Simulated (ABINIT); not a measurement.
## Ca2Ge (Fm-3m): G0W0 in ABINIT against the screening cutoff in the self-energy

Aim: move the screening cutoff in the self-energy of a G0W0 run on Ca2Ge (Fm-3m) over a wide range.

Method: LDA and many-body steps on it, plane waves, in ABINIT 10.8.3.

## Step 1: The starting structure

The structure is cubic, space group Fm-3m (No. 225). Conventional cell: a = 7.187 Å, b = 7.187 Å, c = 7.187 Å, α = 90.00°, β = 90.00°, γ = 90.00°. Ca has 4 Ge at 3.11 Å nearest. Ge has 8 Ca at 3.11 Å nearest. Farther neighbours are not listed.

The cell and positions are those that the Materials Project relaxed with its own functionals (PBE, PBE+U or r2SCAN), kept fixed.

## Step 2: Screening, 2×2×2 mesh, 167 bands, screening to 176.9 eV

This step: ABINIT 10.8.3; RPA screening on LDA, plane waves, norm-conserving pseudopotentials.

The RPA dielectric matrix is built and inverted for each q.

The input, run.abi:

```
acell 3*1.0 Angstrom
rprim 
  -0.000000000000 3.593705330000 3.593705330000
  3.593705330000 -0.000000000000 3.593705330000
  3.593705330000 3.593705330000 -0.000000000000
ntypat 2
znucl 20 32
natom 3
typat 1 1 2
xred 
  0.750000000000 0.750000000000 0.750000000000
  0.250000000000 0.250000000000 0.250000000000
  0.000000000000 0.000000000000 0.000000000000
pp_dirpath "pseudos"
pseudos "Ca.upf, Ge.upf"
ecut 35
ngkpt 2 2 2
nshiftk 1
shiftk 0 0 0
kptopt 1
chksymbreak 0
istwfk *1
occopt 1
irdwfk 1
optdriver 3
nband 167
ecuteps 6.5
inclvkb 2
awtr 1
symchi 1
indata_prefix "in"
outdata_prefix "out"
tmpdata_prefix "tmp"
```

Run with:

```bash
$ OMP_NUM_THREADS=1 mpirun -n 4 abinit run.abi > log
```

Log:

```text
.Version 10.8.3 of ABINIT. v10.8.2 released Aug 2026.

 Symmetries : space group Fm -3 m (#225); Bravais cF (face-center cubic)
[... echo of the input left out ...]
== DATASET  1 ==================================================================
-   mpi_nproc: 4, omp_nthreads: 1 (-1 if OMP is not activated)

--- !DatasetInfo
iteration_state: {dtset: 1, }
dimensions: {natom: 3, nkpt: 3, mband: 167, nsppol: 1, nspinor: 1, nspden: 1, mpw: 6230, }
cutoff_energies: {ecut:  35.0, pawecutdg:  -1.0, }
electrons: {nelect:   3.40000000E+01, charge:   0.00000000E+00, occopt:   1.00000000E+00, tsmear:   1.00000000E-02, }

 SCREENING: Calculation of the susceptibility and dielectric matrices

 Based on a program developped by R.W. Godby, V. Olevano, G. Onida, and L. Reining.
 Incorporated in ABINIT by V. Olevano, G.-M. Rignanese, and M. Torrent.
.Using double precision arithmetic ; gwpc =  8

[... cell and pseudopotentials left out ...]
--------------------------------------------------------------------------------

 ==== K-mesh for the wavefunctions ====
 Number of points in the irreducible wedge :     3
[... list of points left out ...]
 Together with 48 symmetry operations and time-reversal symmetry
 yields     8 points in the full Brillouin Zone.

 ==== Q-mesh for the screening function ====
 Number of points in the irreducible wedge :     3
[... list of points left out ...]
 Together with 48 symmetry operations and time-reversal symmetry
 yields     8 points in the full Brillouin Zone.

 setmesh: FFT mesh size selected  =    40x   40x   40
          total number of points  =        64000

 vcoul_init : cutoff-mode = AUXILIARY_FUNCTION
 q-points for optical limit:   1
     1)      0.000010    0.000020    0.000030

- screening: taking advantage of time-reversal symmetry
- Maximum band index for partially occupied states nbvw = 17
- Remaining bands to be divided among processors   nbcw = 150
- Number of bands treated by each node ~37

 Number of electrons calculated from density =   34.0000; Expected =   34.0000
 average of density, n =  0.054278
 r_s =    1.6384
 omega_plasma =   22.4734 [eV]

 calculating chi0 at frequencies [eV] :
  1    0.000000E+00    0.000000E+00
  2    0.000000E+00    2.247336E+01

--------------------------------------------------------------------------------
  q-point number  1        q = ( 0.000000, 0.000000, 0.000000) [r.l.u.]
--------------------------------------------------------------------------------
[... chi0 elements left out ...]
 For q-point:  0.000010 0.000020 0.000030
  dielectric constant =  63.8777
  dielectric constant without local fields =  84.3980

  Average fulfillment of the sum rule on Im[epsilon] for q-point    1 :     62.12  [%]
[... wings left out ...]
  q-point number  2        q = ( 0.500000, 0.000000, 0.000000) [r.l.u.]
--------------------------------------------------------------------------------
[... chi0 elements left out ...]
  Average fulfillment of the sum rule on Im[epsilon] for q-point    2 :     66.06  [%]

 [... 1 further q-points ...]
```

It took 25 s on 4 MPI ranks of Arm Neoverse V1, shared host; peak memory 1.2 GiB; 100 s of CPU time.

Numbers from this step:

* ε∞ with local fields, on this mesh, along the program's q direction: 63.88
* the same without local fields: 84.40
* plasma frequency: 22.47 eV
* plane waves in the screening matrix: 531

Local fields lower ε∞ by 24 %. On a Γ-centred mesh this coarse the value itself is usually too large, while a short band sum pulls it down.

## Step 3: 0.7 Ha

This step: G0W0 on LDA, plane waves, norm-conserving pseudopotentials.

run.abi, as its differences from that of step 2:

```diff
@@ -24,8 +24,17 @@
 irdwfk 1
-optdriver 3
+optdriver 4
 nband 167
-ecuteps 6.5
-inclvkb 2
-awtr 1
-symchi 1
+gwcalctyp 0
+ecutsigx 35
+symsigma 1
+nkptgw 2
+kptgw 
+  0.5000000000 0.5000000000 0.0000000000
+  0.0000000000 0.0000000000 0.0000000000
+bdgw 
+  16 19
+  15 20
+ecuteps 0.7
+irdscr 1
+ppmodel 1
 indata_prefix "in"
```

Log:

```text
.Version 10.8.3 of ABINIT. v10.8.2 released Aug 2026.

 Symmetries : space group Fm -3 m (#225); Bravais cF (face-center cubic)
[... echo of the input left out ...]
== DATASET  1 ==================================================================
-   mpi_nproc: 4, omp_nthreads: 1 (-1 if OMP is not activated)

--- !DatasetInfo
iteration_state: {dtset: 1, }
dimensions: {natom: 3, nkpt: 3, mband: 167, nsppol: 1, nspinor: 1, nspden: 1, mpw: 6230, }
cutoff_energies: {ecut:  35.0, pawecutdg:  -1.0, }
electrons: {nelect:   3.40000000E+01, charge:   0.00000000E+00, occopt:   1.00000000E+00, tsmear:   1.00000000E-02, }

 SIGMA: Calculation of the GW corrections

 Based on a program developped by R.W. Godby, V. Olevano, G. Onida, and L. Reining.
 Incorporated in ABINIT by V. Olevano, G.-M. Rignanese, and M. Torrent.
.Using double precision arithmetic ; gwpc =  8

[... cell and pseudopotentials left out ...]
--------------------------------------------------------------------------------

 ==== K-mesh for the wavefunctions ====
 Number of points in the irreducible wedge :     3
[... list of points left out ...]
 Together with 48 symmetry operations and time-reversal symmetry
 yields     8 points in the full Brillouin Zone.

 ==== Q-mesh for screening function ====
 Number of points in the irreducible wedge :     3
[... list of points left out ...]
 Together with 48 symmetry operations and time-reversal symmetry
 yields     8 points in the full Brillouin Zone.

 vcoul_init : cutoff-mode = AUXILIARY_FUNCTION
 q-points for optical limit:   1
     1)      0.000010    0.000020    0.000030
 setmesh: FFT mesh size selected  =    54x   54x   54
          total number of points  =       157464

 Number of electrons calculated from density =   34.0000; Expected =   34.0000
 average of density, n =  0.054278
 r_s =    1.6384
 omega_plasma =   22.4734 [eV]

 === KS Band Gaps ===
  >>>> For spin  1
   Minimum direct gap =   0.5482 [eV], located at k-point      :   0.5000  0.5000  0.0000
   Fundamental gap    =   0.5482 [eV], Top of valence bands at :   0.5000  0.5000  0.0000
                                       Bottom of conduction at :   0.5000  0.5000  0.0000
 SIGMA fundamental parameters:
 PLASMON POLE MODEL  1
 number of plane-waves for SigmaX                 6183
 number of plane-waves for SigmaC and W             15
 number of plane-waves for wavefunctions          6183
 number of bands                                   167
 number of independent spin polarizations            1
 number of spinorial components                      1
 number of k-points in IBZ                           3
 number of q-points in IBZ                           3
 number of symmetry operations                      48
 number of k-points in BZ                            8
 number of q-points in BZ                            8
 number of frequencies for dSigma/dE                 9
 frequency step for dSigma/dE [eV]                0.25
 number of omega for Sigma on real axis              0
 max omega for Sigma on real axis  [eV]           0.00
 zcut for avoiding poles [eV]                     0.10

 EPSILON^-1 parameters (SCR file):
 dimension of the eps^-1 matrix on file            531
 dimension of the eps^-1 matrix used                15
 number of plane-waves for wavefunctions          6183
 number of bands                                   167
 number of q-points in IBZ                           3
 number of frequencies                               2
 number of real frequencies                          1
 number of imag frequencies                          1

 matrix elements of self-energy operator (all in [eV])

 Perturbative Calculation

--- !SelfEnergy_ee
iteration_state: {dtset: 1, }
kpoint     : [   0.500,    0.500,    0.000, ]
spin       : 1
KS_gap     :    0.548
QP_gap     :    0.992
Delta_QP_KS:    0.444
data: !SigmaeeData |
     Band     E0 <VxcDFT>   SigX SigC(E0)      Z dSigC/dE  Sig(E)    E-E0       E
       16   3.440 -10.703 -12.366   1.819   0.790  -0.266 -10.579   0.124   3.563
       17   3.440 -10.703 -12.366   1.819   0.790  -0.266 -10.579   0.124   3.563
       18   3.988  -8.170  -3.892  -3.561   0.792  -0.262  -7.602   0.568   4.556
       19   5.084 -10.729  -5.225  -3.894   0.787  -0.270  -9.462   1.267   6.350

--- !SelfEnergy_ee
iteration_state: {dtset: 1, }
kpoint     : [   0.000,    0.000,    0.000, ]
spin       : 1
KS_gap     :    1.561
QP_gap     :    1.671
Delta_QP_KS:    0.110
data: !SigmaeeData |
     Band     E0 <VxcDFT>   SigX SigC(E0)      Z dSigC/dE  Sig(E)    E-E0       E
       15   3.044 -10.949 -11.991   1.542   0.787  -0.271 -10.556   0.393   3.437
       16   3.044 -10.949 -11.991   1.542   0.787  -0.271 -10.556   0.393   3.437
       17   3.044 -10.949 -11.991   1.542   0.787  -0.271 -10.556   0.393   3.437
       18   4.606  -9.138  -4.890  -3.616   0.796  -0.256  -8.635   0.503   5.109
       19   5.251 -11.827  -5.754  -4.102   0.784  -0.276 -10.282   1.545   6.796
       20   5.251 -11.827  -5.754  -4.102   0.784  -0.276 -10.282   1.545   6.796

== END DATASET(S) ==============================================================
================================================================================

 -outvars: echo values of variables after computation  --------
           etotal      0.0000000000E+00
            nband         167
             nkpt           3
          spgroup         225
 [... the other variables as echoed above ...]

 Calculation completed.
```

It took 4.4 s on 4 MPI ranks; peak memory 0.78 GiB.

This step gave:

```yaml
g0w0_gap_on_the_points_computed: 0.9930 eV
starting_gap_on_the_mesh: 0.5483 eV
k_of_the_valence_top: 0.5, 0.5, 0
k_of_the_conduction_bottom: 0.5, 0.5, 0
z_at_the_valence_top: 0.79
z_at_the_conduction_bottom: 0.792
least_direct_g0w0_gap_on_the_computed_points: 0.9930 eV
```

## Step 4: 1.3 Ha

run.abi, as its differences from that of step 3:

```diff
@@ -36,3 +36,3 @@
   15 20
-ecuteps 0.7
+ecuteps 1.3
 irdscr 1
```

Log:

```text
.Version 10.8.3 of ABINIT. v10.8.2 released Aug 2026.

 Symmetries : space group Fm -3 m (#225); Bravais cF (face-center cubic)
[... echo of the input left out ...]
== DATASET  1 ==================================================================
-   mpi_nproc: 4, omp_nthreads: 1 (-1 if OMP is not activated)

--- !DatasetInfo
iteration_state: {dtset: 1, }
dimensions: {natom: 3, nkpt: 3, mband: 167, nsppol: 1, nspinor: 1, nspden: 1, mpw: 6230, }
cutoff_energies: {ecut:  35.0, pawecutdg:  -1.0, }
electrons: {nelect:   3.40000000E+01, charge:   0.00000000E+00, occopt:   1.00000000E+00, tsmear:   1.00000000E-02, }

 SIGMA: Calculation of the GW corrections

 Based on a program developped by R.W. Godby, V. Olevano, G. Onida, and L. Reining.
 Incorporated in ABINIT by V. Olevano, G.-M. Rignanese, and M. Torrent.
.Using double precision arithmetic ; gwpc =  8

[... cell and pseudopotentials left out ...]
--------------------------------------------------------------------------------

 ==== K-mesh for the wavefunctions ====
 Number of points in the irreducible wedge :     3
[... list of points left out ...]
 Together with 48 symmetry operations and time-reversal symmetry
 yields     8 points in the full Brillouin Zone.

 ==== Q-mesh for screening function ====
 Number of points in the irreducible wedge :     3
[... list of points left out ...]
 Together with 48 symmetry operations and time-reversal symmetry
 yields     8 points in the full Brillouin Zone.

 vcoul_init : cutoff-mode = AUXILIARY_FUNCTION
 q-points for optical limit:   1
     1)      0.000010    0.000020    0.000030
 setmesh: FFT mesh size selected  =    54x   54x   54
          total number of points  =       157464

 Number of electrons calculated from density =   34.0000; Expected =   34.0000
[...]
number of omega for Sigma on real axis              0
 max omega for Sigma on real axis  [eV]           0.00
 zcut for avoiding poles [eV]                     0.10

 EPSILON^-1 parameters (SCR file):
 dimension of the eps^-1 matrix on file            531
 dimension of the eps^-1 matrix used                59
 number of plane-waves for wavefunctions          6183
 number of bands                                   167
 number of q-points in IBZ                           3
 number of frequencies                               2
 number of real frequencies                          1
 number of imag frequencies                          1

 matrix elements of self-energy operator (all in [eV])

 Perturbative Calculation

--- !SelfEnergy_ee
iteration_state: {dtset: 1, }
kpoint     : [   0.500,    0.500,    0.000, ]
spin       : 1
KS_gap     :    0.548
QP_gap     :    1.141
Delta_QP_KS:    0.593
data: !SigmaeeData |
     Band     E0 <VxcDFT>   SigX SigC(E0)      Z dSigC/dE  Sig(E)    E-E0       E
       16   3.440 -10.703 -12.366   1.384   0.774  -0.292 -10.918  -0.215   3.224
       17   3.440 -10.703 -12.366   1.384   0.774  -0.292 -10.918  -0.215   3.224
       18   3.988  -8.170  -3.892  -3.796   0.785  -0.273  -7.792   0.378   4.365
[...]
--- !SelfEnergy_ee
iteration_state: {dtset: 1, }
kpoint     : [   0.000,    0.000,    0.000, ]
spin       : 1
KS_gap     :    1.561
QP_gap     :    1.842
Delta_QP_KS:    0.280
data: !SigmaeeData |
     Band     E0 <VxcDFT>   SigX SigC(E0)      Z dSigC/dE  Sig(E)    E-E0       E
[...]
19   5.251 -11.827  -5.754  -4.584   0.771  -0.297 -10.679   1.148   6.400
       20   5.251 -11.827  -5.754  -4.584   0.771  -0.297 -10.679   1.148   6.400

== END DATASET(S) ==============================================================
================================================================================

 -outvars: echo values of variables after computation  --------
           etotal      0.0000000000E+00
            nband         167
             nkpt           3
          spgroup         225
 [... the other variables as echoed above ...]

 Calculation completed.
```

Run time: 4.6 s. Hardware: 4 MPI ranks; peak memory 0.79 GiB.

Numbers from this step:

```
G0W0 gap on the points computed              : 1.141 eV
starting gap on the mesh                     : 0.5483 eV
k of the valence top                         : 0.5, 0.5, 0
k of the conduction bottom                   : 0.5, 0.5, 0
Z at the valence top                         : 0.774
Z at the conduction bottom                   : 0.785
least direct G0W0 gap on the computed points : 1.141 eV
```

## Step 5: 2.3 Ha

The self-energy is evaluated for the states that the input lists, and the levels follow from it, in one-shot runs by the linearised quasiparticle equation.

run.abi, as its differences from that of step 4:

```diff
@@ -36,3 +36,3 @@
   15 20
-ecuteps 1.3
+ecuteps 2.3
 irdscr 1
```

Log:

```text
.Version 10.8.3 of ABINIT. v10.8.2 released Aug 2026.

 Symmetries : space group Fm -3 m (#225); Bravais cF (face-center cubic)
[... echo of the input left out ...]
== DATASET  1 ==================================================================
-   mpi_nproc: 4, omp_nthreads: 1 (-1 if OMP is not activated)

--- !DatasetInfo
iteration_state: {dtset: 1, }
dimensions: {natom: 3, nkpt: 3, mband: 167, nsppol: 1, nspinor: 1, nspden: 1, mpw: 6230, }
cutoff_energies: {ecut:  35.0, pawecutdg:  -1.0, }
[...]
Band     E0 <VxcDFT>   SigX SigC(E0)      Z dSigC/dE  Sig(E)    E-E0       E
[...]
19   5.251 -11.827  -5.754  -4.646   0.769  -0.300 -10.730   1.097   6.349
       20   5.251 -11.827  -5.754  -4.646   0.769  -0.300 -10.730   1.097   6.349

== END DATASET(S) ==============================================================
================================================================================

 -outvars: echo values of variables after computation  --------
           etotal      0.0000000000E+00
            nband         167
             nkpt           3
          spgroup         225
 [... the other variables as echoed above ...]

 Calculation completed.
```

It took 5 s on 4 MPI ranks; peak memory 0.8 GiB.

Numbers from this step:

| Property | Result |
| --- | --- |
| G0W0 gap on the points computed | 1.230 eV |
| starting gap on the mesh | 0.5483 eV |
| k of the valence top | 0.5, 0.5, 0 |
| k of the conduction bottom | 0.5, 0.5, 0 |
| least direct G0W0 gap on the computed points | 1.230 eV |

The gap on the mesh goes from 0.55 eV to 1.23 eV, a correction of +0.68 eV.

(Continued in part 2 of 2.)

[Paths, hosts, dates, memory and timing lines, banners, echoed tables and standing remarks are left out of the program output.]

[Logs are printed without paths, hosts, clocks, repeated set-up lines and the standing remarks that a program may print on its own settings, such as how far it seeks lower states.]

[Runs of the session that timed out or met a known fault of the program may be left out.]

[Hosts, paths, dates, database ids (printed as entryN), source tags and the programs' standing remarks are cut or masked in the printed files.]

[G0W0 gaps are taken among the corrected bands and points alone; a level outside them can change the order at an edge.]

[Where the unnamed code stands beside ABINIT at settings called matched, ABINIT's density can come from a denser mesh and the files from another edition; pairs whose starting gaps differed by over 0.03 eV were left out, so agreement reads better than it is.]
